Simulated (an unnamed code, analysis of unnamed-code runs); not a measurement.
# Charge state 0 of Zn_Li in Li2ZnCl4 (Fd-3m), part 2 of 2

Aim: the structure, spin and electronic states of Zn_Li in Li2ZnCl4 (Fd-3m) with charge 0. The model is a cell of 56 host atoms with 1 Li taken out and 1 Zn put in.

unnamed code; plane-wave PAW DFT, PBEsol; relaxation and single points of a defect supercell.

So far: Starting point; Geometry, PBEsol.

## (3) Single point

Level of this step: plane-wave PAW DFT, PBEsol; single point of a neutral defect supercell on the structure relaxed with PBEsol; PAW set soft_1 (unnamed code).

This run also reports how far each state near the gap is spread, and the spin density at the nuclei.

q0_M1.point/input.yaml reads:

```yaml
crystal:
  checkpoint: "../q0_M1.relax_smeared.run"
  host: checkpoint
basis:
  ecutwfc: 420
  xc_grid: 2
hamiltonian:
  xc: pbesol
  pseudopotentials: { kind: paw, paw: { folder: soft_1 }, xc_functional: pbe }
kpoints:
  mp_grid: { grid: [1, 1, 1] }
magnetization:
  spin_polarized: true
  initial_magnetization: 1
  spin_locking: { lock_magnetization: hard }
scf:
  occupations: { method: fermi_dirac, width: 0.01 }
  max_iter: 100
output:
  forces: true
  eigenvalues: true
  charged_corrections:
    epsilon: 3.24
    static_epsilon: 8.04
    defect_position: [0.625, 0.625, 0.625]
  eigenstates: { localisation: true }
  populations: true
  efg: {}
  band_densities: [{ bands: [v1, v1] }, { bands: [c1, c1] }]
  write_density: true
  write_potential: true
  volumetric_format: npy
checkpoint:
  read: "../q0_M1.relax_smeared.run"
  write: "../q0_M1.point.run"
  compress: false
  write_wavefunctions: false
  write_every: 100000
```

Launch:

```
dft run input.yaml --threads 4 --pin off --max-ram 7536MiB --backend cpu --events-out ev --progress --plain --runs-dir out
```

Numbers of over 12 decimals in the logs are rounded to 6 here.

What it wrote:

```text
[...]
Warning: at least one further symmetry operation maps every atom of the structure, as the run holds it, onto an atom to within 2.16e-5 (fractional), and is not used: no operation is sought that the atoms, as the run holds them, miss by more than 2.00e-5, [...]
crystal.checkpoint: the structure is that of <dir>, a `relax` run, at its step 5: its result, under pbesol at a charge of 0 e; 56 atoms read, 0 with a starting moment; crystal.structure_sha256 for this input is
[...]
Crystal: 56 atoms, lattice volume = 1071.315 Å³
Basis set: ecut = 420 eV, 20863 PW (Γ), exchange–correlation on 144×144×144 points (8 copies of the dense FFT grid, shifted against one another)
Bands: 245, of which v1, the nominal top of the filled ones, is band 189 counted from 1 (188 counted from 0)
Symmetry: 1 space group operations
[...]
k-points: 1
[...]
Stability of the state it starts from, as read at its close in the collinear treatment: not read negative (Ritz values of 1 − χ₀K, real part plus size of imaginary part, from 1.1 to 1.5, by its mixing steps under no symmetry); [...]
Starting moments: Σ|m| = 1 μB on 56 of 56 sites; this step starts from the density that it was given
[...]
SCF iter   1: F=—  HF=-66600.755595 eV  |F-HF|=—  |Δ(HF+E_count)|=         —  Δρ=1.16e-6 (↑1.16e-6 ↓1.13e-6)  dr2=8.00e-8  dr2_m=7.42e-11  M=1.000 μB ∫|m|=1.072 μB  β_m=0.30  ethr=6.77e-11  ⟨swp⟩=3.0  Hψ=1192  notcnv=0
[...]
SCF iter   2: F=-66600.755595 eV  HF=-66600.755595 eV  |F-HF|=1.54e-8  |Δ(HF+E_count)|=   1.11e-8  Δρ=7.35e-7 (↑7.35e-7 ↓7.20e-7)  dr2=3.41e-8  dr2_m=4.21e-11  M=1.000 μB ∫|m|=1.072 μB  ethr=2.12e-11  ⟨swp⟩=7.0  Hψ=2454  notcnv=0
SCF 1 converged in 2 iterations: F = -66600.755595 eV  dr2 = 3.41e-8
[...]
SCF converged after 2 iterations
[...]
Magnetization: 1.0000 μB (189.0000 up, 188.0000 down)
Absolute magnetization: 1.0883 μB (∫|ρ↑−ρ↓|, with the PAW one-centre terms)
[...]
Per-site moments (μB) at R_I (Å): [(0.00116571, 1.023084), (0.00105389, 1.035339), (0.00105399, 1.035302), [... 53 left out ...]
Free energy (F): -66600.755595 eV
[...]
Internal energy: -66600.755595 eV  (E = F + TS)
E sigma→0 (E₀):  -66600.755595 eV
Fermi energy:    6.050800 (↑ 6.234748, ↓ 4.207095) eV
[...]
--- Forces (eV/Å), atoms counted from 1 ---
  atom   1  Li     0.00170678     0.00186695    -0.00006128
  atom   2  Li    -0.00027797     0.00015354     0.00011903
  [... 3 atoms left out ...]
  atom   6  Li     0.00200452     0.00010487     0.00199811
  [... 5 atoms left out ...]
  atom  12  Zn     0.00000244    -0.00040211     0.00002579
  [... 2 atoms left out ...]
  atom  15  Li    -0.00013189     0.00194139     0.00182229
  [... 10 atoms left out ...]
  atom  26  Cl     0.00267745     0.00034709     0.00020707
  [... 13 atoms left out ...]
  atom  40  Cl    -0.00281892    -0.00023607    -0.00020448
  [... 3 atoms left out ...]
  atom  44  Cl    -0.00035415    -0.00285802    -0.00041509
  [... 3 atoms left out ...]
  atom  48  Cl    -0.00023516    -0.00036878    -0.00259793
  [... 2 atoms left out ...]
  atom  51  Cl     0.00038542     0.00236491     0.00044388
  [... 4 atoms left out ...]
  atom  56  Cl     0.00032319     0.00048163     0.00268777
  max |Σ_I F_I| component: 2.52e-5 eV/Å
--- PAW observables at the nuclei: V_zz in 10²¹ V/m², potentials from the cell's mean, atoms counted from 1 ---
  atom   1  Li V_zz =    +0.047377   η = 0.0754   by run symmetry: allowed
            electrostatic potential = -165.864761 V   contact ρ = 92.871058 e/Å³   contact ρ_s (e/Å³): all electrons +0.013289, valence +0.013034
  [... 8 lines on atoms farther from the defect left out ...]
  atom   6  Li V_zz =    +0.047353   η = 0.0744   by run symmetry: allowed
[...]
atom  12  Zn V_zz =    +0.768155   η = 0.0006   by run symmetry: allowed
[...]
atom  15  Li V_zz =    +0.047378   η = 0.0753   by run symmetry: allowed
[...]
atom  26  Cl V_zz =   +12.149932   η = 0.3827   by run symmetry: allowed
[...]
atom  40  Cl V_zz =   +12.150628   η = 0.3821   by run symmetry: allowed
[...]
atom  44  Cl V_zz =   +12.148577   η = 0.3830   by run symmetry: allowed
[...]
atom  48  Cl V_zz =   +12.151371   η = 0.3822   by run symmetry: allowed
[...]
atom  51  Cl V_zz =   +12.152315   η = 0.3820   by run symmetry: allowed
[...]
atom  56  Cl V_zz =   +12.149594   η = 0.3828   by run symmetry: allowed
[...]
--- Band table (eV) ---
[...]
--- Löwdin populations: 56 sites ---
  site symbol       q [e]    m [muB]
     0     Li      2.3627     0.0100
     1     Li      2.3534     0.0047
  [... 3 atoms left out ...]
     5     Li      2.3627     0.0100
  [... 5 atoms left out ...]
    11     Zn     10.8540     0.2541
  [... 2 atoms left out ...]
    14     Li      2.3627     0.0100
  [... 10 atoms left out ...]
    25     Cl      7.5912     0.0204
  [... 13 atoms left out ...]
    39     Cl      7.5912     0.0204
  [... 3 atoms left out ...]
    43     Cl      7.5912     0.0204
  [... 3 atoms left out ...]
    47     Cl      7.5912     0.0204
  [... 2 atoms left out ...]
    50     Cl      7.5912     0.0204
  [... 4 atoms left out ...]
    55     Cl      7.5912     0.0204
  spilling = 0.006800 (of n_electrons = 377.000000)
--- Band densities, each state counted as filled ---
  window                                       electrons  max residual (eV)  cut levels
  bands: [v1, v1]                    1.000000 + 1.000000             3.0e-5           0
  bands: [c1, c1]                    1.000000 + 1.000000             2.3e-5           0
```

Elapsed: 18 s, on 4 threads of Arm Neoverse V1, shared host; peak memory 1.6 GiB; 67 s of CPU time.

States next to the filling edge at the first k-point, on the run's own zero (eigenstates.tsv). The participation number counts the atoms that a state is spread over, of 56; bands count from 0.

| spin | band | energy (eV) | occupation | participation | largest share on | share |
| --- | --- | --- | --- | --- | --- | --- |
| down | 182 | 2.080 | 1.00 | 20.7 | Cl43 | 0.06 |
| down | 183 | 2.092 | 1.00 | 18.3 | Cl42 | 0.11 |
| down | 184 | 2.092 | 1.00 | 18.2 | Cl45 | 0.11 |
| down | 185 | 2.263 | 1.00 | 36.2 | Cl25 | 0.04 |
| down | 186 | 2.284 | 1.00 | 36.4 | Cl30 | 0.04 |
| down | 187 | 2.284 | 1.00 | 36.4 | Cl32 | 0.04 |
| down | 188 | 6.123 | 0.00 | 19.6 | Zn12 | 0.17 |
| down | 189 | 6.554 | 0.00 | 33.3 | Zn18 | 0.06 |
| down | 190 | 7.122 | 0.00 | 13.2 | Zn12 | 0.24 |
| down | 191 | 8.168 | 0.00 | 16.3 | Zn24 | 0.14 |
| down | 192 | 8.168 | 0.00 | 16.3 | Zn23 | 0.13 |
| up | 183 | 2.087 | 1.00 | 17.9 | Cl42 | 0.11 |
| up | 184 | 2.087 | 1.00 | 17.9 | Cl45 | 0.11 |
| up | 185 | 2.256 | 1.00 | 36.0 | Cl25 | 0.04 |
| up | 186 | 2.278 | 1.00 | 36.3 | Cl30 | 0.04 |
| up | 187 | 2.278 | 1.00 | 36.3 | Cl32 | 0.04 |
| up | 188 | 5.979 | 1.00 | 15.9 | Zn12 | 0.20 |
| up | 189 | 6.491 | 0.00 | 33.3 | Zn18 | 0.06 |
| up | 190 | 7.004 | 0.00 | 16.3 | Zn12 | 0.20 |
| up | 191 | 8.114 | 0.00 | 16.4 | Zn24 | 0.14 |
| up | 192 | 8.114 | 0.00 | 16.4 | Zn23 | 0.12 |
| up | 193 | 8.135 | 0.00 | 16.3 | Zn20 | 0.15 |

Under PBEsol at the zone centre alone, the highest filled state is spin up, spread over 16 of 56 atoms, and the lowest empty one, 0.14 eV above it, is spin down, spread over 20 of 56 atoms.

Löwdin populations of the atoms near the centre, and their excess over far atoms of the same element, which can also hold differences between inequivalent host sites (the log counts sites from 0):

| atom | distance from the centre (Å) | electrons | excess |
| --- | --- | --- | --- |
| Zn12 | 0.01 | 10.854 | 0.233 |
| Cl26 | 2.52 | 7.591 | -0.006 |
| Cl56 | 2.52 | 7.591 | -0.006 |
| Cl51 | 2.52 | 7.591 | -0.006 |
| Cl44 | 2.53 | 7.591 | -0.006 |
| Cl48 | 2.53 | 7.591 | -0.006 |
| Cl40 | 2.53 | 7.591 | -0.006 |
| Li6 | 3.64 | 2.363 | 0.007 |

The largest moments in the atoms' spheres: Zn12 0.14, Cl44 0.02, Cl56 0.02, Cl26 0.02, Cl40 0.02, Cl48 0.02 μB.

Contact couplings A = (2/3) μ0 ge μB gN μN ρs / (2S h), for each element's most abundant magnetic isotope:

| atom | isotope | distance from the centre (Å) | contact spin density (e/Å³) | A (MHz) |
| --- | --- | --- | --- | --- |
| Zn12 | 67Zn | 0.01 | 20.6 | 856.4 |
| Zn23 | 67Zn | 4.30 | 3.04 | 126.1 |
| Zn22 | 67Zn | 4.30 | 3.03 | 126.0 |
| Zn24 | 67Zn | 4.30 | 3.03 | 126.0 |
| Zn20 | 67Zn | 4.31 | 3.03 | 126.0 |
| Zn18 | 67Zn | 4.31 | 3.03 | 125.9 |
| Zn19 | 67Zn | 4.30 | 3.03 | 125.9 |
| Cl51 | 35Cl | 2.52 | 1.42 | 92.2 |
| Cl56 | 35Cl | 2.52 | 1.42 | 92.2 |
| Cl26 | 35Cl | 2.52 | 1.42 | 92.2 |

Spin density in the ac plane at fractional y = 0.625, through the centre, with atoms of Li and Zn and Cl within 0.45 Å of it.

Ten even steps from '0' (-0.14 × 1e-2 e/Å³) to '9' (2.84 × 1e-2 e/Å³), each cell a mean:
```
00000000000001112221000000000
00000000000000000000000000000
00001100000000002210000000000
00122100000000015842000000000
00011000100000001310000000000
00000011100000001111110000000
00001122100110025788631000000
11111222200661159747951011001
21111122200561178221961142002
22111111100220178214951285002
22111111000000259989730143002
21100000000000124554210000001
10000000000000000000000000001
00122100000000000146300000000
00121100000000001237410000000
00100000000000000000000000000
00000000000000000111111000000
00000000000000001122221100000
00000001000000001122221000000
00000000000110001111110011100
00000000000221001111100121000
00000000001210011111100121000
00000000000100112211100000000
11000000000001122221100000000
```
Columns run along a (10.2 Å), rows up along c (10.2 Å). Atoms in or near the plane, at fractional coordinates: Li at (0.37, 0.37), Li at (0.88, 0.88), Li at (0.13, 0.13), Zn at (0.63, 0.63), Cl at (0.38, 0.62), Cl at (0.88, 0.12), Cl at (0.37, 0.13), Cl at (0.87, 0.63), Cl at (0.13, 0.37), Cl at (0.63, 0.87), Cl at (0.12, 0.88), Cl at (0.62, 0.38).

Valence density in the ac plane at fractional y = 0.625, through the centre, with atoms of Li and Zn and Cl within 0.45 Å of it. It is the smooth field of the valence electrons, not physical close to the nuclei.

Ten steps, logarithmic in the rise over the least value, from '0' (0 e/Å³) to '9' (28 e/Å³), each cell a mean:
```
01222100000000011222100000000
12344310000000012333210013200
13433321000000023334320046510
13434320000000013434310025410
01233210000000012333210000000
00111100000000001121100000000
00000000112211001121100122210
00000000133432112464211234331
00000000233343113897312343332
00000000234343113786211343431
00000000123332101232101233321
00000000011110000111000011110
01122100000000001222100000000
12333321002200013343210000000
12333431026630023334310000000
12333421015520023434310000000
01233310001100012333210000000
00111100001100000111100000000
00000000122221000000000112210
00132001234432000000001233331
10366201243342100000001343342
10255101234332100000001243332
00000000123321000000000133321
00010000001110000000000011110
```
Columns run along a (10.2 Å), rows up along c (10.2 Å). Atoms in or near the plane, at fractional coordinates: Li at (0.37, 0.37), Li at (0.88, 0.88), Li at (0.13, 0.13), Zn at (0.63, 0.63), Cl at (0.38, 0.62), Cl at (0.88, 0.12), Cl at (0.37, 0.13), Cl at (0.87, 0.63), Cl at (0.13, 0.37), Cl at (0.63, 0.87), Cl at (0.12, 0.88), Cl at (0.62, 0.38).

Electrostatic potential energy in the ac plane at fractional y = 0.625, through the centre, with atoms of Li and Zn and Cl within 0.45 Å of it. With pseudopotentials it is smooth inside the atoms' cores, unlike the true potential.

Ten even steps from '0' (-38 eV) to '9' (9 eV), each cell a mean:
```
99877899999999998878999998899
97211589999999996212799864579
85000279999999983000489830268
96100389999999984000489852379
99755799999999998535899987789
99999999999999999888999999999
99999999988789998767899987799
99999999852137985101688621269
99999999720005872000388400038
99999999830015883000488500048
99999999974358997434799864579
99999999999899999888999999999
99888999998899998778999999999
98522489975578985102799999999
97100169851148982000489999999
97200169862258984001599999999
99633689987789998546899999999
99988999999999999999999999999
99988999987789999999999988899
98755799831138999999999842259
98411589610016999999999600027
98523689720027999999999610027
99877899975578999999999853469
99999999999999999999999998899
```
Columns run along a (10.2 Å; values clipped at the 3rd and 97th percentile), rows up along c (10.2 Å). Atoms in or near the plane, at fractional coordinates: Li at (0.37, 0.37), Li at (0.88, 0.88), Li at (0.13, 0.13), Zn at (0.63, 0.63), Cl at (0.38, 0.62), Cl at (0.88, 0.12), Cl at (0.37, 0.13), Cl at (0.87, 0.63), Cl at (0.13, 0.37), Cl at (0.63, 0.87), Cl at (0.12, 0.88), Cl at (0.62, 0.38).

From the caveats of place-levels on the PBEsol run of this state at the zone centre alone, each cut to its opening words:

- charge 0 (1 μB): its only k-point is the zone centre, where a defect's energies can be off by tenths of an eV or more

## (4) What came out

```json
{
 "charge": "0",
 "total moment": "1.00 μB, locked in the input",
 "energy gained in the first finished relaxation of this state as set up": "0.32 eV, from the randomly displaced start",
 "largest displacement from the ideal sites": "0.06 Å",
 "neighbours of Zn12": "Cl 2.53, Cl 2.53, Cl 2.53, Cl 2.53, Cl 2.53, Cl 2.53 Å",
 "move of Zn12 off its site": "0.00 Å",
 "highest filled state at the first k-point": "spin up, spread over 16 of 56 atoms",
 "lowest empty state at the first k-point": "0.14 eV above it, spin down, spread over 20 of 56 atoms",
 "largest contact hyperfine coupling": "856 MHz (67Zn, Zn12)"
}
```

In words: At charge 0 the cell relaxes by 0.32 eV from its start (a figure that depends in part on that start) in its first finished relaxation; after the last one (PBEsol) atoms stand up to 0.06 Å from the ideal sites; at the first k-point the highest filled state is spread over 16 of 56 atoms and the lowest empty one lies 0.14 eV above it. place-levels (PBEsol) holds charge 0 at 1 μB, and puts (+1/0) at 3.57 eV above the valence top, with a gap of 4.19 eV. The energy fell by 0.322 eV from the randomly displaced start; against the sites as typed, Zn22 ends farthest off, by 0.06 Å, once the mean shift is taken out. What this leaves open: sampling at the zone centre alone can move energies of charged and open-shell states by tenths of an eV or more in cells of this size; PBEsol makes the gap too small and tends to spread out bound carriers.

[Logs are printed without paths, hosts, clocks, repeated set-up lines and the standing remarks that a program may print on its own settings, such as how far it seeks lower states.]

[Hosts, paths, dates, database ids (printed as entryN), source tags and the programs' standing remarks are cut or masked in the printed files.]

[A defect's name tells the site on which it was built; relaxed atoms can leave that site.]

[For some hosts the program warned that the k-mesh of the response run may be too coarse for force constants and the static dielectric constant; such warnings are not shown here.]
